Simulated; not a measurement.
# CuSe2O5: parallel and opposed starts, part 2 of 2

Does CuSe2O5 prefer parallel or opposed moments?

Plane-wave spin-polarised DFT; first run at PBEsol with U = 6 eV on Cu d; each input names its own settings.

So far, largest site moment (μB): step 2 (run 1 (ferro ++)) 0.628; step 3 (start 2: antiferro +−) 0.605.

### Step 4. Order 3, typed as antiferro q=(0,1/2,0) +−+−

Level of this step: PBEsol with U = 6 eV on Cu d; plane-wave spin-polarised DFT, collinear, default PAW files, self-consistent single point.

Wavevectors q are in fractions of the reciprocal vectors of the first cell as typed.

The shells start from the occupation matrices of the lowest run so far, in the hope that the orders share one orbital state.

This order needs a doubled cell of 32 atoms.

Input file input.yaml:

```yaml
crystal:
  lattice:
    - [6.19345, -2.43495, 0.0]
    - [12.3869, 4.8699, 0.0]
    - [-2.9876642322, 0.0, 7.4122284993]
  atoms:
    - { symbol: Cu, position: [0.5, 0.25, 0.5], spin: 1.0 }
    - { symbol: Cu, position: [0.5, 0.75, 0.5], spin: -1.0 }
    - { symbol: Cu, position: [0.5, 0.25, 0.0], spin: 1.0 }
    - { symbol: Cu, position: [0.5, 0.75, 0.0], spin: -1.0 }
    - { symbol: Se, position: [0.0754, 0.1022, 0.82983] }
    - { symbol: Se, position: [0.0754, 0.6022, 0.82983] }
    - { symbol: Se, position: [0.7956, 0.4623, 0.67017] }
    - { symbol: Se, position: [0.7956, 0.9623, 0.67017] }
    - { symbol: Se, position: [0.9246, 0.3978, 0.17017] }
    - { symbol: Se, position: [0.9246, 0.8978, 0.17017] }
    - { symbol: Se, position: [0.2044, 0.0377, 0.32983] }
    - { symbol: Se, position: [0.2044, 0.5377, 0.32983] }
    - { symbol: O, position: [0.118, 0.441, 0.75] }
    - { symbol: O, position: [0.118, 0.941, 0.75] }
    - { symbol: O, position: [0.882, 0.059, 0.25] }
    - { symbol: O, position: [0.882, 0.559, 0.25] }
    - { symbol: O, position: [0.8503, 0.20045, 0.6593] }
    - { symbol: O, position: [0.8503, 0.70045, 0.6593] }
    - { symbol: O, position: [0.5991, 0.07485, 0.8407] }
    - { symbol: O, position: [0.5991, 0.57485, 0.8407] }
    - { symbol: O, position: [0.1497, 0.29955, 0.3407] }
    - { symbol: O, position: [0.1497, 0.79955, 0.3407] }
    - { symbol: O, position: [0.4009, 0.42515, 0.1593] }
    - { symbol: O, position: [0.4009, 0.92515, 0.1593] }
    - { symbol: O, position: [0.8537, 0.19935, 0.9874] }
    - { symbol: O, position: [0.8537, 0.69935, 0.9874] }
    - { symbol: O, position: [0.6013, 0.07315, 0.5126] }
    - { symbol: O, position: [0.6013, 0.57315, 0.5126] }
    - { symbol: O, position: [0.1463, 0.30065, 0.0126] }
    - { symbol: O, position: [0.1463, 0.80065, 0.0126] }
    - { symbol: O, position: [0.3987, 0.42685, 0.4874] }
    - { symbol: O, position: [0.3987, 0.92685, 0.4874] }
magnetization:
  spin_polarized: true
kpoints:
  mp_grid: { grid: [8, 4, 4] }
hamiltonian:
  xc: pbesol
  hubbard:
    occupation_matrices:
      a0_more:
        matrix:
          - [0.9942, -0.0009, 0.0018, 0.0021, 0.0037]
          - [-0.0009, 0.9923, 0.0045, 0.0014, -0.0021]
          - [0.0018, 0.0045, 0.9925, -0.0005, 0.0015]
          - [0.0021, 0.0014, -0.0005, 0.995, -0.0019]
          - [0.0037, -0.0021, 0.0015, -0.0019, 0.9898]
      a0_less:
        matrix:
          - [0.9283, 0.0768, -0.0582, 0.0402, 0.1491]
          - [0.0768, 0.8996, 0.0764, -0.0434, -0.174]
          - [-0.0582, 0.0764, 0.9368, 0.0342, 0.1343]
          - [0.0402, -0.0434, 0.0342, 0.973, -0.0858]
          - [0.1491, -0.174, 0.1343, -0.0858, 0.6698]
      a1_more:
        matrix:
          - [0.9942, -0.0009, -0.0018, 0.0021, -0.0037]
          - [-0.0009, 0.9923, -0.0045, 0.0014, 0.0021]
          - [-0.0018, -0.0045, 0.9925, 0.0005, 0.0015]
          - [0.0021, 0.0014, 0.0005, 0.995, 0.0019]
          - [-0.0037, 0.0021, 0.0015, 0.0019, 0.9898]
      a1_less:
        matrix:
          - [0.9283, 0.0768, 0.0582, 0.0402, -0.1491]
          - [0.0768, 0.8996, -0.0764, -0.0434, 0.174]
          - [0.0582, -0.0764, 0.9368, -0.0342, 0.1343]
          - [0.0402, -0.0434, -0.0342, 0.973, 0.0858]
          - [-0.1491, 0.174, 0.1343, 0.0858, 0.6698]
    sites:
      - { site: 0, l: d, u_eff: 6.0, starting_ns: [{ spin: up, occupation_matrix: a0_more }, { spin: down, occupation_matrix: a0_less }] }
      - { site: 1, l: d, u_eff: 6.0, starting_ns: [{ spin: up, occupation_matrix: a0_less }, { spin: down, occupation_matrix: a0_more }] }
      - { site: 2, l: d, u_eff: 6.0, starting_ns: [{ spin: up, occupation_matrix: a1_more }, { spin: down, occupation_matrix: a1_less }] }
      - { site: 3, l: d, u_eff: 6.0, starting_ns: [{ spin: up, occupation_matrix: a1_less }, { spin: down, occupation_matrix: a1_more }] }
    projectors: ortho-atomic
scf:
  occupations: { method: fermi_dirac, width: 0.05 }
  lower_state_search: "off"
checkpoint:
  write: ground.run
  compress: false
  write_wavefunctions: false
  write_every: 100000
```

Command:

```sh
$ dft run input.yaml --threads 32 --pin off --max-ram 92160MiB --backend cuda --events-out ev --progress --plain --runs-dir out --max-vram 78GiB
```

Numbers of over 12 decimals in the logs are rounded to 6 here.

What it wrote:

```text
[...]
Crystal: 32 atoms, lattice volume = 447.128 Å³
Basis set: ecut = 420 eV, 8749 PW (Γ)
Bands: 197, of which v1, the nominal top of the filled ones, is band 162 counted from 1 (161 counted from 0)
Symmetry: 2 space group operations
[...]
k-points: 68 of 128
[...]
Starting moments: Σ|m| = 4 μB on 4 of 32 sites
[...]
Free energy (F): -80933.852198 eV
[...]
Internal energy: -80933.852181 eV  (E = F + TS)
E sigma→0 (E₀):  -80933.852189 eV
Entropy (-TS):   -0.000017 eV (-0.001 meV/atom)
Fermi energy:    6.691992 eV
[...]
--- Specified on-site occupations, and those of the state reported ---
  electrons in the specified blocks: 37.4852 specified, 37.4162 found
[...]
Occupation matrices written to <dir>
[key lines of the parts left out:]
SCF converged after 19 iterations
Magnetization: -0.0000 μB (162.0000 up, 162.0000 down)
```

It took 9.7 s on 1 × NVIDIA GB200 with 32 threads of Arm Neoverse V2, shared host; peak memory 2.9 GiB.

Site moment by element, in μB:

| element | atoms | mean | spread (r.m.s.) | least | largest |
| --- | --- | --- | --- | --- | --- |
| Cu | 4 | 0.000 | 0.627 | -0.628 | 0.628 |
| Se | 8 | 0.000 | 0.007 | -0.007 | 0.007 |
| O | 20 | 0.000 | 0.054 | -0.061 | 0.061 |

The atoms farthest from the mean of their element:

| atom | x, y, z (Å) | site moment (μB) |
| --- | --- | --- |
| Cu4 | 12.39, 2.43, 0.00 | -0.628 |
| Cu3 | 6.19, 0.00, 0.00 | 0.628 |
| Cu2 | 10.89, 2.43, 3.71 | -0.626 |
| Cu1 | 4.70, 0.00, 3.71 | 0.626 |
| O25 | 4.81, -1.11, 7.32 | 0.061 |
| O26 | 11.00, 1.33, 7.32 | -0.061 |
| O30 | 10.79, 3.54, 0.09 | -0.061 |
| O29 | 4.59, 1.11, 0.09 | 0.061 |

The run ends antiferromagnetic, with moments up to 0.628 μB, 0.196 meV an atom below the first run in free energy.

### Step 5. Order 4, typed as antiferro q=(0,0,1/2) +−+−

The density is converged from the given moments; the state reached depends on that start.

The shells start from the occupation matrices of the lowest run so far, in the hope that the orders share one orbital state.

The cell is doubled to 32 atoms to hold this order.

This run holds the same structure in another cell (b 13.310 → 6.655 Å, c 7.992 → 15.983 Å).

input.yaml, the sections that differ from step 4:

```yaml
crystal:
  lattice:
    - [6.19345, -2.43495, 0.0]
    - [6.19345, 2.43495, 0.0]
    - [-5.9753284644, 0.0, 14.8244569986]
  atoms:
    - { symbol: Cu, position: [0.5, 0.5, 0.25], spin: 1.0 }
    - { symbol: Cu, position: [0.5, 0.5, 0.75], spin: -1.0 }
    - { symbol: Cu, position: [0.5, 0.5, 0.0], spin: 1.0 }
    - { symbol: Cu, position: [0.5, 0.5, 0.5], spin: -1.0 }
    - { symbol: Se, position: [0.0754, 0.2044, 0.414915] }
    - { symbol: Se, position: [0.0754, 0.2044, 0.914915] }
    - { symbol: Se, position: [0.7956, 0.9246, 0.335085] }
    - { symbol: Se, position: [0.7956, 0.9246, 0.835085] }
    - { symbol: Se, position: [0.9246, 0.7956, 0.085085] }
    - { symbol: Se, position: [0.9246, 0.7956, 0.585085] }
    - { symbol: Se, position: [0.2044, 0.0754, 0.164915] }
    - { symbol: Se, position: [0.2044, 0.0754, 0.664915] }
    - { symbol: O, position: [0.118, 0.882, 0.375] }
    - { symbol: O, position: [0.118, 0.882, 0.875] }
    - { symbol: O, position: [0.882, 0.118, 0.125] }
    - { symbol: O, position: [0.882, 0.118, 0.625] }
    - { symbol: O, position: [0.8503, 0.4009, 0.32965] }
    - { symbol: O, position: [0.8503, 0.4009, 0.82965] }
    - { symbol: O, position: [0.5991, 0.1497, 0.42035] }
    - { symbol: O, position: [0.5991, 0.1497, 0.92035] }
    - { symbol: O, position: [0.1497, 0.5991, 0.17035] }
    - { symbol: O, position: [0.1497, 0.5991, 0.67035] }
    - { symbol: O, position: [0.4009, 0.8503, 0.07965] }
    - { symbol: O, position: [0.4009, 0.8503, 0.57965] }
    - { symbol: O, position: [0.8537, 0.3987, 0.4937] }
    - { symbol: O, position: [0.8537, 0.3987, 0.9937] }
    - { symbol: O, position: [0.6013, 0.1463, 0.2563] }
    - { symbol: O, position: [0.6013, 0.1463, 0.7563] }
    - { symbol: O, position: [0.1463, 0.6013, 0.0063] }
    - { symbol: O, position: [0.1463, 0.6013, 0.5063] }
    - { symbol: O, position: [0.3987, 0.8537, 0.2437] }
    - { symbol: O, position: [0.3987, 0.8537, 0.7437] }
kpoints:
  mp_grid: { grid: [8, 8, 2] }
# magnetization, hamiltonian, scf, checkpoint: as in step 4
```

What it wrote:

```text
[...]
Crystal: 32 atoms, lattice volume = 447.128 Å³
Basis set: ecut = 420 eV, 8691 PW (Γ)
Bands: 197, of which v1, the nominal top of the filled ones, is band 162 counted from 1 (161 counted from 0)
Symmetry: 2 space group operations
[...]
k-points: 42 of 128 (time reversal used)
[...]
Free energy (F): -80933.901039 eV
[...]
Internal energy: -80933.901036 eV  (E = F + TS)
E sigma→0 (E₀):  -80933.901038 eV
Entropy (-TS):   -0.000003 eV (-0.000 meV/atom)
Fermi energy:    6.662162 eV
[...]
--- Specified on-site occupations, and those of the state reported ---
  electrons in the specified blocks: 37.4852 specified, 37.4519 found
[...]
Occupation matrices written to <dir>
[key lines of the parts left out:]
SCF converged after 16 iterations
Magnetization: -0.0000 μB (162.0000 up, 162.0000 down)
```

It took 8.1 s on 1 × NVIDIA GB200 with 32 threads; peak memory 2.1 GiB; 72 s of CPU time.

The run ends antiferromagnetic, with moments up to 0.616 μB, 1.72 meV an atom below the first run in free energy.

### Step 6. Start 5: antiferro q=(0,1/2,1/2) +−+−

A self-consistent run from these starting moments shows which magnetic state they lead to.

The shells start from the occupation matrices of the lowest run so far, in the hope that the orders share one orbital state.

The cell is doubled to 32 atoms to hold this order.

This run holds the same structure in another cell (b 6.655 → 13.310 Å, c 15.983 → 8.435 Å, α 110.4 → 62.7°, β 110.4 → 75.6°).

input.yaml, the sections that differ from step 5:

```yaml
crystal:
  lattice:
    - [6.19345, -2.43495, 0.0]
    - [12.3869, 4.8699, 0.0]
    - [3.2057857678, 2.43495, 7.4122284993]
  atoms:
    - { symbol: Cu, position: [0.5, 0.0, 0.5], spin: 1.0 }
    - { symbol: Cu, position: [0.5, 0.5, 0.5], spin: -1.0 }
    - { symbol: Cu, position: [0.5, 0.25, 0.0], spin: 1.0 }
    - { symbol: Cu, position: [0.5, 0.75, 0.0], spin: -1.0 }
    - { symbol: Se, position: [0.0754, 0.687285, 0.82983] }
    - { symbol: Se, position: [0.0754, 0.187285, 0.82983] }
    - { symbol: Se, position: [0.7956, 0.127215, 0.67017] }
    - { symbol: Se, position: [0.7956, 0.627215, 0.67017] }
    - { symbol: Se, position: [0.9246, 0.312715, 0.17017] }
    - { symbol: Se, position: [0.9246, 0.812715, 0.17017] }
    - { symbol: Se, position: [0.2044, 0.872785, 0.32983] }
    - { symbol: Se, position: [0.2044, 0.372785, 0.32983] }
    - { symbol: O, position: [0.118, 0.066, 0.75] }
    - { symbol: O, position: [0.118, 0.566, 0.75] }
    - { symbol: O, position: [0.882, 0.934, 0.25] }
    - { symbol: O, position: [0.882, 0.434, 0.25] }
    - { symbol: O, position: [0.8503, 0.8708, 0.6593] }
    - { symbol: O, position: [0.8503, 0.3708, 0.6593] }
    - { symbol: O, position: [0.5991, 0.6545, 0.8407] }
    - { symbol: O, position: [0.5991, 0.1545, 0.8407] }
    - { symbol: O, position: [0.1497, 0.1292, 0.3407] }
    - { symbol: O, position: [0.1497, 0.6292, 0.3407] }
    - { symbol: O, position: [0.4009, 0.3455, 0.1593] }
    - { symbol: O, position: [0.4009, 0.8455, 0.1593] }
    - { symbol: O, position: [0.8537, 0.70565, 0.9874] }
    - { symbol: O, position: [0.8537, 0.20565, 0.9874] }
    - { symbol: O, position: [0.6013, 0.81685, 0.5126] }
    - { symbol: O, position: [0.6013, 0.31685, 0.5126] }
    - { symbol: O, position: [0.1463, 0.29435, 0.0126] }
    - { symbol: O, position: [0.1463, 0.79435, 0.0126] }
    - { symbol: O, position: [0.3987, 0.18315, 0.4874] }
    - { symbol: O, position: [0.3987, 0.68315, 0.4874] }
kpoints:
  mp_grid: { grid: [7, 4, 4] }
# magnetization, hamiltonian, scf, checkpoint: as in step 5
```

What it wrote:

```text
[...]
Crystal: 32 atoms, lattice volume = 447.128 Å³
Basis set: ecut = 420 eV, 8729 PW (Γ)
Bands: 197, of which v1, the nominal top of the filled ones, is band 162 counted from 1 (161 counted from 0)
Symmetry: 1 space group operations
[...]
k-points: 58 of 112 (time reversal used)
[...]
Free energy (F): -80933.904961 eV
[...]
Internal energy: -80933.904958 eV  (E = F + TS)
E sigma→0 (E₀):  -80933.904959 eV
Entropy (-TS):   -0.000002 eV (-0.000 meV/atom)
Fermi energy:    6.662526 eV
[...]
--- Specified on-site occupations, and those of the state reported ---
  electrons in the specified blocks: 37.4852 specified, 37.4534 found
[...]
Occupation matrices written to <dir>
[key lines of the parts left out:]
SCF converged after 17 iterations
Magnetization: 0.0000 μB (162.0000 up, 162.0000 down)
```

Elapsed: 11 s, on 1 × NVIDIA GB200 with 32 threads; peak memory 2.6 GiB.

The run ends antiferromagnetic, with moments up to 0.616 μB, 1.84 meV an atom below the first run in free energy.

### Step 7. Run 6 (ferro ++)

An open shell under U can end in several orbital states, so this order is run again from the occupation matrices of the lowest run so far.

Input file input.yaml:

```yaml
crystal:
  lattice:
    - [6.19345, -2.43495, 0.0]
    - [6.19345, 2.43495, 0.0]
    - [-2.9876642322, 0.0, 7.4122284993]
  atoms:
    - { symbol: Cu, position: [0.5, 0.5, 0.5], spin: 1.0 }
    - { symbol: Cu, position: [0.5, 0.5, 0.0], spin: 1.0 }
    - { symbol: Se, position: [0.0754, 0.2044, 0.82983] }
    - { symbol: Se, position: [0.7956, 0.9246, 0.67017] }
    - { symbol: Se, position: [0.9246, 0.7956, 0.17017] }
    - { symbol: Se, position: [0.2044, 0.0754, 0.32983] }
    - { symbol: O, position: [0.118, 0.882, 0.75] }
    - { symbol: O, position: [0.882, 0.118, 0.25] }
    - { symbol: O, position: [0.8503, 0.4009, 0.6593] }
    - { symbol: O, position: [0.5991, 0.1497, 0.8407] }
    - { symbol: O, position: [0.1497, 0.5991, 0.3407] }
    - { symbol: O, position: [0.4009, 0.8503, 0.1593] }
    - { symbol: O, position: [0.8537, 0.3987, 0.9874] }
    - { symbol: O, position: [0.6013, 0.1463, 0.5126] }
    - { symbol: O, position: [0.1463, 0.6013, 0.0126] }
    - { symbol: O, position: [0.3987, 0.8537, 0.4874] }
magnetization:
  spin_polarized: true
kpoints:
  mp_grid: { grid: [8, 8, 4] }
hamiltonian:
  xc: pbesol
  hubbard:
    occupation_matrices:
      a0_more:
        matrix:
          - [0.9942, -0.0009, 0.0018, 0.0021, 0.0037]
          - [-0.0009, 0.9923, 0.0045, 0.0014, -0.0021]
          - [0.0018, 0.0045, 0.9925, -0.0005, 0.0015]
          - [0.0021, 0.0014, -0.0005, 0.995, -0.0019]
          - [0.0037, -0.0021, 0.0015, -0.0019, 0.9898]
      a0_less:
        matrix:
          - [0.9283, 0.0768, -0.0582, 0.0402, 0.1491]
          - [0.0768, 0.8996, 0.0764, -0.0434, -0.174]
          - [-0.0582, 0.0764, 0.9368, 0.0342, 0.1343]
          - [0.0402, -0.0434, 0.0342, 0.973, -0.0858]
          - [0.1491, -0.174, 0.1343, -0.0858, 0.6698]
      a1_more:
        matrix:
          - [0.9942, -0.0009, -0.0018, 0.0021, -0.0037]
          - [-0.0009, 0.9923, -0.0045, 0.0014, 0.0021]
          - [-0.0018, -0.0045, 0.9925, 0.0005, 0.0015]
          - [0.0021, 0.0014, 0.0005, 0.995, 0.0019]
          - [-0.0037, 0.0021, 0.0015, 0.0019, 0.9898]
      a1_less:
        matrix:
          - [0.9283, 0.0768, 0.0582, 0.0402, -0.1491]
          - [0.0768, 0.8996, -0.0764, -0.0434, 0.174]
          - [0.0582, -0.0764, 0.9368, -0.0342, 0.1343]
          - [0.0402, -0.0434, -0.0342, 0.973, 0.0858]
          - [-0.1491, 0.174, 0.1343, 0.0858, 0.6698]
    sites:
      - { site: 0, l: d, u_eff: 6.0, starting_ns: [{ spin: up, occupation_matrix: a0_more }, { spin: down, occupation_matrix: a0_less }] }
      - { site: 1, l: d, u_eff: 6.0, starting_ns: [{ spin: up, occupation_matrix: a1_more }, { spin: down, occupation_matrix: a1_less }] }
    projectors: ortho-atomic
scf:
  occupations: { method: fermi_dirac, width: 0.05 }
  lower_state_search: "off"
checkpoint:
  write: ground.run
  compress: false
  write_wavefunctions: false
  write_every: 100000
```

What it wrote:

```text
[...]
GPU FFT provider: cuFFT
GPU libraries: cuBLAS 13.8.1, cuFFT 12.4.0, cuSOLVER 12.3.2
[...]
Crystal: 16 atoms, lattice volume = 223.564 Å³
Basis set: ecut = 420 eV, 4361 PW (Γ)
Bands: 99, of which v1, the nominal top of the filled ones, is band 81 counted from 1 (80 counted from 0)
Symmetry: 4 space group operations
[...]
k-points: 78 of 256
[...]
Free energy (F): -40466.922962 eV
[...]
Internal energy: -40466.922951 eV  (E = F + TS)
E sigma→0 (E₀):  -40466.922956 eV
Entropy (-TS):   -0.000011 eV (-0.001 meV/atom)
Fermi energy:    6.696426 eV
[...]
--- Specified on-site occupations, and those of the state reported ---
  electrons in the specified blocks: 18.7426 specified, 18.7066 found
[...]
Occupation matrices written to <dir>
[key lines of the parts left out:]
SCF converged after 20 iterations
Magnetization: 2.0000 μB (82.0000 up, 80.0000 down)
```

The job ended after 5.3 s (1 × NVIDIA GB200 with 32 threads; peak memory 1.5 GiB; 71 s of CPU time).

The run ends ferromagnetic, with moments up to 0.628 μB.

It ends on the same state as the earlier run of this order.

### Step 8. Ranking

Lowest of the starts tried; no proof of the ground state. Ranking, by row:

| typed order | final state | order kept | energy over the lowest (meV an atom) | energy (meV a magnetic atom) | largest moment (μB) | net moment (μB a cell) | atoms |
| --- | --- | --- | --- | --- | --- | --- | --- |
| antiferro +- | antiferromagnetic | yes | 0 | 0 | 0.605 | 0 | 16 |
| antiferro q=(0,1/2,1/2) +-+- | antiferromagnetic | yes | 1.462 | 11.69 | 0.616 | 0 | 32 |
| antiferro q=(0,0,1/2) +-+- | antiferromagnetic | yes | 1.584 | 12.67 | 0.616 | 0 | 32 |
| antiferro q=(0,1/2,0) +-+- | antiferromagnetic | yes | 3.11 | 24.88 | 0.628 | 0 | 32 |
| ferro ++ | ferromagnetic | yes | 3.307 | 26.45 | 0.628 | 2 | 16 |

### Step 9. Check by the couplings

Couplings from a run on the lowest state (constrained moments), the nearest shells, then any above a tenth of the largest J:

| pair | distance (Å) | mean J (meV) | range within the shell (meV) |
| --- | --- | --- | --- |
| Cu–Cu | 4.00 | -5.97 | 0 |
| Cu–Cu | 4.87 | 0.0131 | 0 |
| Cu–Cu | 6.30 | -0.0198 | 0 |
| Cu–Cu | 6.46 | -0.00902 | 0 |
| Cu–Cu | 6.65 | -0.245 | 0.49 |
| Cu–Cu | 7.99 | 0.116 | 0 |
| Cu–Cu | 8.43 | -0.00629 | 0.0063 |
| Cu–Cu | 8.87 | 0.00881 | 0 |

With E = −Σ J e·e over ordered pairs, summed pair by pair out to 11.51 Å, the orders cost (meV a magnetic atom):

| typed order | self-consistent | from the couplings |
| --- | --- | --- |
| antiferro +- | 0.0 | 0.0 |
| antiferro q=(0,1/2,1/2) +-+- | 11.7 | 11.5 |
| antiferro q=(0,0,1/2) +-+- | 12.7 | 12.3 |
| antiferro q=(0,1/2,0) +-+- | 24.9 | 22.9 |
| ferro ++ | 26.5 | 24.0 |

### Step 10. Results

```
lowest state found                : antiferromagnetic (typed antiferro +−)
largest site moment in that state : 0.605 μB
net moment a cell in that state   : 0 μB
next state                        : antiferromagnetic, 11.7 meV a magnetic atom higher
```

What this shows: Of the runs that finished, the antiferromagnetic state from the start «antiferro +−» lies lowest, with moments up to 0.605 μB, 12 meV a magnetic atom below the next, another antiferromagnetic state. The moments on Cu change by no more than 4 % between the orders, so they keep their size. A coupling run on the lowest state with moments reads a negative rotation (-4.1 meV a cell at q = (-0.50, -0.50, 0.00) of its cell, a point of a coarse mesh), so another order, collinear or not, may lie lower; for orders in the ranking the self-consistent energies outweigh this reading. The couplings rank the orders as the self-consistent runs do; the largest miss is 2.41 meV, on an order at 26.5 meV.

Caveats: The k meshes of the cells are not all equivalent, which blurs small differences. Only 5 distinct end states were reached, which is no proof of the ground state: further patterns and wavevectors are not in the ranking. Computed site moments are spin alone, inside a sphere; measured ones hold the orbital part as well. The cell is a database entry; whether it is the phase that this substance takes at low temperature was not checked, so the results belong to this structure alone. The program's own search for lower states was off in the run that this rests on.

Computed beside measured:

| quantity | measured | PBEsol with U = 6 eV on Cu d |
| --- | --- | --- |
| moment (Cu) (μB) | 0.52 | 0.61 (+16.4 %) |

Measured values from arxiv:1302.0719 (2013).

**Verdict.** The moment is off by +16.4 %. No cell relaxation is part of this session.

[Logs and program files are shortened in this print: banners, set-up blocks, solver, clock and traceback lines can be left out without a mark of their own.]

[Logs are printed without paths, hosts, clocks, repeated set-up lines and the standing remarks that a program may print on its own settings, such as how far it seeks lower states.]

[Hosts, paths, dates, database ids (printed as entryN), source tags and the programs' standing remarks are cut or masked in the printed files.]

[Where a cell is said to come from a database of computed structures, the database is the Materials Project.]
